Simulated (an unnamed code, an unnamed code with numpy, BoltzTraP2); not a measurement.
**BaO: polar coupling, polarons and model mobilities**

Wanted: Fröhlich constants, polaron energies and a first estimate of mobilities in BaO. The cell was relaxed beforehand at this level; its volume lies 14.0 % under that of the starting entry.

Calculated with the unnamed code; DFT LDA, scalar-relativistic, plane waves, PAW.

Most raw output is cut from this account.

## (1) Starting point

Symmetry: P6_3/mmc, No. 194, hexagonal system. The conventional cell has a = 4.448 Å, b = 4.448 Å, c = 5.461 Å, α = 90.00°, β = 90.00°, γ = 120.00°. Nearest to Ba lie 5 O at 2.57 to 2.73 Å. Nearest to O lie 5 Ba at 2.57 to 2.73 Å. Farther neighbours and most contacts between anions are not listed.

## (2) Tight relaxation

The runs that follow take small differences, which need a base closer to rest than an ordinary relaxation gives.

File input.yaml:

```yaml
crystal:
  lattice:
    - [4.4479890648, 0.0, 0.0]
    - [-2.2239945324, 3.8520715259, 0.0]
    - [0.0, 0.0, 5.4612545628]
  atoms:
    - { symbol: Ba, position: [0.6666666667, 0.3333333333, 0.4375] }
    - { symbol: Ba, position: [0.3333333333, 0.6666666667, 0.9375] }
    - { symbol: O, position: [0.6666666667, 0.3333333333, 0.9375] }
    - { symbol: O, position: [0.3333333333, 0.6666666667, 0.4375] }
kpoints:
  mp_grid: { grid: [9, 9, 6] }
hamiltonian:
  xc: lda
scf:
  occupations: { method: fixed }
output:
  forces: true
  stress: true
  eigenvalues: true
relax:
  adjacent_minimum: "off"
  f_tol: 0.001
  max_steps: 60
  cell: { stress_tol: 0.01 }
```

Command:

```sh
$ dft run input.yaml --threads 2 --pin off --max-ram 5120MiB --backend cpu --events-out ev --progress --plain --runs-dir out
```

Run time: 9.6 s. Hardware: 2 threads of Arm Neoverse V2, shared host; peak memory 0.38 GiB.

Little changed from the start: no atom moved by 0.005 Å and no cell edge by 0.1 %.

This step gave:

| Property | Result |
| --- | --- |
| free energy | -12675.0189 eV |
| pressure | 0.001670 GPa |
| energy per atom | -3168.7547 eV |
| volume per atom | 23.39 Å³ |
| VBM k | 0, 0, 0 |
| CBM k | 0, 0, 0 |
| gap on the ground-state mesh | 2.007 eV |
| direct gap on the ground-state mesh | 2.007 eV |

## (3) Curvature at the band edges

The curvature is taken from levels at small steps around each extremum, in 13 directions and at two step lengths.

File input.yaml:

```yaml
crystal:
  lattice:
    - [4.4483395414, 0.0, 0.0]
    - [-2.2241697707, 3.8523750475, 0.0]
    - [0.0, 0.0, 5.4598007582]
  atoms:
    - { symbol: Ba, position: [0.6666666667, 0.3333333333, 0.4375] }
    - { symbol: Ba, position: [0.3333333333, 0.6666666667, 0.9375] }
    - { symbol: O, position: [0.6666666667, 0.3333333333, 0.9375] }
    - { symbol: O, position: [0.3333333333, 0.6666666667, 0.4375] }
kpoints:
  mp_grid: { grid: [9, 9, 6] }
hamiltonian:
  xc: lda
scf:
  occupations: { method: gaussian, width: 0.01 }
  n_extra_bands: 10
output:
  eigenvalues: true
  eigenstates:
    kpoints:
      - [0.0, 0.0, 0.0]
      - [0.005663802, -0.002831901, 0.0]
      - [0.0, 0.004904996, 0.0]
      - [0.0, 0.0, 0.006951634]
      - [0.004004913, 0.0014659, 0.0]
      - [0.004004913, -0.005470812, 0.0]
      - [0.004004913, -0.002002456, 0.004915548]
      - [0.004004913, -0.002002456, -0.004915548]
      [... 204 more points cut here ...]
checkpoint:
  read: start.run
  write: ck
  compress: false
  write_wavefunctions: false
  write_every: 100000
```

Wall time 10 s (2 threads); peak memory 0.47 GiB.

This step gave:

```yaml
gap: 2.007 eV
least_direct_gap_at_the_extrema: 2.007 eV
```

Principal masses from central differences at 0.008 and 0.03 1/Å; none where several bands meet, where no mass tensor could be fitted or where the gap at the point is too small for a parabola. Band extrema:

```
      band  point      k1      k2  k3  valleys in the zone  degeneracy  E - E_VBM (eV)  direct gap there (eV)  m1 (m_e)  m2 (m_e)  m3 (m_e)  DOS mass of one valley (m_e)  conductivity mass (m_e)  non-parabolicity (1/eV)
conduction      Γ       0       0   0                    1           1           2.007                  2.007     0.352     0.352     0.511                         0.398                    0.393                        -
conduction      K  0.3333  0.3333   0                    2           1           2.134                  2.142     0.511     0.674     0.674                         0.615                    0.609                        -
   valence      Γ       0       0   0                    1           1               0                  2.007     0.399      3.12      3.12                          1.57                    0.953                        -
   valence      K  0.3333  0.3333   0                    2           1         -0.0078                  2.142      1.14      1.15      3.33                          1.63                     1.46                        -
```

The refined gap is 2.007 eV, within a few meV of the value on the ground-state mesh. Spin–orbit coupling is left out, and with these heavy atoms it can move the edges and change the masses.

## (4) Deformation potentials

Levels of different cells share no zero. Differences between bands need none; single edges are taken against the potential at the nuclei.

This step: DFT LDA, scalar-relativistic, plane waves, PAW (unnamed code with numpy post-processing).

Numbers from this step:

```
modulus for uniform scaling (Voigt)     : 68.7 GPa
conduction volume potential             : 0.321 eV, from the electrostatic potential at the nuclei
valence volume potential                : -0.152 eV, from the electrostatic potential at the nuclei
longitudinal constants                  : 83, 83, 130 GPa, along x, y and z of the run's Cartesian frame, ions relaxed
effective acoustic potentials           : 1.08, 3.44 eV, electrons and holes, as the scattering model takes them: the volume part, with a shear part where a uniaxial potential or b and d were obtained; below cubic symmetry the r.m.s. over the strain directions that were run, each counted once
bulk modulus                            : 68.5 GPa
volume deformation potential of the gap : 0.473 eV, dE_gap/dlnV
pressure coefficient of the gap         : -2.2 meV/GPa
```

Central differences at +-0.005; hydro per unit volume strain; mean over a degenerate set; potential at the nuclei: smooth potential under a Gaussian of 0.2 Å, mean over atoms; neither reference gives absolute potentials. Deformation, by row:

```
strain        band  point  kx (Å⁻¹)  ky (Å⁻¹)  kz (Å⁻¹)  dE/d(strain), from the electrostatic potential at the nuclei (eV)  the same from the deepest semicore band (eV)  lowest branch less the mean (eV)  highest branch less the mean (eV)
 hydro  conduction      Γ         0         0         0                                                              0.321                                             -                                 -                                  -
 hydro  conduction      K    -0.942         0         0                                                              3.326                                             -                                 -                                  -
 hydro     valence      Γ         0         0         0                                                             -0.152                                             -                                 -                                  -
    xx  conduction      Γ         0         0         0                                                             -0.264                                             -                                 -                                  -
    xx  conduction      K    -0.942         0         0                                                              4.005                                             -                                 -                                  -
    xx     valence      Γ         0         0         0                                                              1.991                                             -                                 -                                  -
    zz  conduction      Γ         0         0         0                                                              1.505                                             -                                 -                                  -
    zz  conduction      K    -0.942         0         0                                                              1.977                                             -                                 -                                  -
    zz     valence      Γ         0         0         0                                                             -4.433                                             -                                 -                                  -
```

One per cent more volume, by uniform scaling, moves the gap of 2.01 eV by +5 meV.

## (5) Zone-centre phonons and dielectric response

The response to fields and displacements at Γ gives ε∞, the Born charges and the optical modes.

This step: DFT LDA, scalar-relativistic, plane waves, PAW (unnamed code).

input.yaml, the sections that differ from step 3:

```yaml
scf:
  occupations: { method: fixed }
output:
  eigenvalues: true
phonons:
  method: dfpt
  dielectric: true
  rigid_motions: translations
# crystal, kpoints, hamiltonian: as in step 3
# checkpoint: removed
```

Elapsed: 2 min, on 2 threads; peak memory 1.4 GiB; 4 min of CPU time.

This step gave:

```yaml
point_group: 6/mmm
```

ε∞:

```
3.78 0.00 0.00
0.00 3.78 0.00
0.00 0.00 3.73
```

ε₀ (ions relaxed, fixed cell):

```
 9.89  0.00  0.00
 0.00  9.89  0.00
 0.00  0.00 47.38
```

Born charge (rows field, columns displacement) (e), principal values of the symmetric part by kind of site:

```
atom  atoms with these values    low  middle   high   mean
 Ba1                        2   2.43    2.43   2.65   2.50
  O3                        2  -2.65   -2.43  -2.43  -2.50
```

In full for O3:

```
-2.43  0.00  0.00
 0.00 -2.43  0.00
 0.00  0.00 -2.65
```

Transverse modes. Infrared lines, with heights relative to the strongest:

```
position (cm⁻¹)  label  IR intensity ((D/A)^2/amu), degenerate modes summed, relative
             72    E2g                                                            0.0
            108    A2u                                                             59
            132    B1g                                                            0.0
            136    B1g                                                            0.0
            254    E2g                                                            0.0
            266    E1u                                                            100
```

No LO-TO term; unit eigenvectors of the mass-weighted matrix. The modes at Γ (shares of kinetic energy by element, %):

```
mode  frequency (cm⁻¹)  symmetry  Ba %  O %
   1               0.0         -    90   10
   2               0.0         -    90   10
   3               0.0         -    90   10
   4              72.2       E2g    88   12
   5              72.2       E2g    88   12
   6             108.5       A2u    10   90
   7             132.2       B1g    10   90
   8             136.3       B1g    90   10
   9             253.7       E2g    12   88
  10             253.7       E2g    12   88
  11             265.8       E1u    10   90
  12             265.8       E1u    10   90
```

Displacements in mode 4 (72.2 cm⁻¹), the largest set to 1:
```
Ba1  0.00 -0.94  0.00
Ba2  0.00  0.94  0.00
O3   0.00  1.00  0.00
O4   0.00 -1.00  0.00
```

Displacements in mode 11 (265.8 cm⁻¹), the largest set to 1:
```
Ba1  0.00 -0.12  0.00
Ba2  0.00 -0.12  0.00
O3   0.00  1.00  0.00
O4   0.00  1.00  0.00
```

The ions raise the dielectric constant from 3.76 to 22.4, as means over the axes. At Γ itself the modes leave out the LO-TO term; with it the longitudinal polar modes lie above their transverse partners.

## (6) Models fed with these numbers

The masses and dielectric data now enter closed formulas: Feynman's polaron for polar coupling, and, with the potentials and the stiffness, relaxation times for acoustic, polar and impurity scattering.

This step: DFT LDA, scalar-relativistic, plane waves, PAW (unnamed code with numpy post-processing).

This step gave:

| Quantity | Value |
| --- | --- |
| electron hydrogenic level | 10.7 meV, effective-mass donor or acceptor, conductivity mass and static constant |
| electron bohr radius | 30.2 Å |
| hole hydrogenic level | 25.9 meV, effective-mass donor or acceptor, conductivity mass and static constant |
| hole bohr radius | 12.4 Å |
| Wannier exciton binding | 268, 7.55 meV, with eps_inf and with eps_static |

Parabolic valleys; elastic rates added, polar scattering with in-scattering (Rode's ladder). Electrons at 300 K, model:

```
n = N_ionised (cm^-3)  mobility (cm²/Vs)  |S| (uV/K)  conductivity (S/cm)  power factor (uW/cm K²)
              1.00e15               75.3         918               0.0121                   0.0102
              1.00e16               75.1         719                 0.12                   0.0623
              1.00e17                 74         522                 1.19                    0.323
              1.00e18                 68         328                 10.9                     1.17
              1.00e19               50.8         154                 81.4                     1.93
              1.00e20               59.2          49                  949                      2.3
```

Isotropic Froehlich model, one effective LO mode; binding, v, w, mass and radius near 0 K, while the mobility takes v and w at 300 K. Polarons, by row:

```
 carrier  Froehlich alpha  alpha hw (meV)  Feynman binding energy (meV)     v     w  model mass v²/w² (band masses)  radius (Å)  Hellwarth mobility at 300 K (cm²/Vs)
electron             2.27             117                           121  3.24  2.63                            1.52        22.3                                  27.9
    hole             4.51             232                           251  3.81   2.2                            3.01        7.44                                  3.06
```

300 K, model. The mobility, electron, mobility by carriers:

```
carriers (cm^-3)  mobility, electron, mobility (cm²/Vs)
          1.0e15                                   75.3
          1.0e16                                   75.1
          1.0e17                                     74
          1.0e18                                     68
          1.0e19                                   50.8
          1.0e20                                   59.2
```

Models at n = N_ionised = 1e16 cm^-3; no intervalley or optical deformation scattering. Table of electron mobility by temperature; values in cm²/Vs:

```
temperature (K)  Hellwarth polaron  acoustic  polar optical  impurity  total
            100                679     2.7e5           5850     43000   4630
            150                129     1.5e5            747     69700    722
            200               58.7     96200            247     99100    244
            300               27.9     52400           75.4     1.6e5   75.1
            400               19.6     34000           41.1     2.4e5   41.1
            500               15.9     24400           28.9     3.2e5   28.9
            700               12.5     14700           19.8     4.9e5   19.8
```

Models at n = N_ionised = 1e16 cm^-3; no intervalley or optical deformation scattering. The hole mobility, Hellwarth polaron by temperature:

```
temperature (K)  hole mobility, Hellwarth polaron (cm²/Vs)
            100                                         76
            150                                       14.4
            200                                       6.44
            300                                       3.06
            400                                       2.22
            500                                       1.88
            700                                       1.59
```

Formulas: α = (e²/4πε₀ħ)(1/ε∞ − 1/ε₀)√(m/2ħω) with the density-of-states mass of one valley; Feynman's variational v and w at temperature (Ōsaka), with Hellwarth's mobility on the conductivity mass; acoustic rate ∝ D² kT g(E)/C; Brooks–Herring impurities; elastic rates added at each energy, and the polar term solved with its in-scattering on Rode's ladder of energies E ± ħω; hydrogenic level 13.6 eV · m/ε₀² on the conductivity mass. The relaxation-time rows were computed again from the same inputs, since a first pass had left out the in-scattering and read low.

The models took:

| Item | Value |
| --- | --- |
| masses from | DFT LDA, scalar-relativistic, plane waves, PAW  |
| coupling from | DFT LDA, scalar-relativistic, plane waves, PAW  |
| ε∞ | 3.76  |
| ε static | 22.39  |
| LO energy | 51.55 meV, effective (Hellwarth-Biaggio B) |
| longitudinal modulus | 98.7 GPa |
| potential reference | electrostatic potential at the nuclei  |
| electron DOS mass | 0.398 m_e, one valley and band |
| electron conductivity mass | 0.393 m_e |
| electron valleys or bands | 1  |
| electron deformation potential | 1.08 eV (0.5 at least) |
| hole DOS mass | 1.57 m_e, one valley and band |
| hole conductivity mass | 0.953 m_e |
| hole valleys or bands | 1  |

## (7) Outcome

```
electron polaron                           : α = 2.27, binding 121 meV, Hellwarth mobility (polar modes) 27.9 cm²/Vs at 300 K
hole polaron                               : α = 4.51, binding 251 meV, Hellwarth mobility (polar modes) 3.06 cm²/Vs at 300 K
electron mobility, model, 300 K, 1e17 cm⁻³ : 74 cm²/Vs
electron hydrogenic level                  : 10.7 meV, effective-mass donor or acceptor, conductivity mass and static constant
electron bohr radius                       : 30.2 Å
hole hydrogenic level                      : 25.9 meV, effective-mass donor or acceptor, conductivity mass and static constant
hole bohr radius                           : 12.4 Å
Wannier exciton binding                    : 268, 7.55 meV, with eps_inf and with eps_static
```

The relaxation-time mobilities include in-scattering, computed again from the inputs after a first pass without it. Both carriers couple with intermediate strength, and form large polarons of raised mass. No relaxation-time mobility is given for the hole: its polar coupling is too strong for a scattering picture. The continuum model cannot tell whether a carrier traps itself on a few atoms, as holes do in many halides and oxides. Two models stand side by side: the polaron model dresses the carrier and counts polar modes alone, while the relaxation-time model keeps the bare mass and adds acoustic and impurity scattering, so their mobilities need not agree. Hellwarth's formula also reads low where kT is well under the phonon energy, by about 3kT/2ħω. For electrons at 300 K and 1e16 cm⁻³ the polar optical scattering limits the model's mobility. The pressure coefficient in the table follows from the strain along each axis, since pressure strains this cell unevenly. The masses differ strongly by direction, which one averaged mobility hides. These are closed-form models on parabolic, isotropic bands, good for trends. They leave out intervalley, optical deformation and piezoelectric scattering, so where polar coupling is weak the mobilities can be several times too high, for holes up to ten times. The order of the valleys is fragile: by their volume potentials in LDA the K valley drops below the Γ valley at a volume change of about -4.2 %. Semilocal functionals usually give gaps that are too small, and light masses that are too light along with them. Spin–orbit coupling is left out, which can shift and split bands of the heavier elements. Heavy hole masses rest on level differences of a few meV, which the changing plane-wave count disturbs at this cutoff; they can be off by a quarter. Below cubic symmetry pressure strains the axes unequally, so the pressure coefficient is built from the potentials along the axes and differs from −a/B.

[Launcher and loader lines and one remark on files are left out of these logs.]

[Logs are printed without paths, hosts, clocks, repeated set-up lines and the standing remarks that a program may print on its own settings, such as how far it seeks lower states.]

[Hosts, paths, dates, database ids (printed as entryN), source tags and the programs' standing remarks are cut or masked in the printed files.]
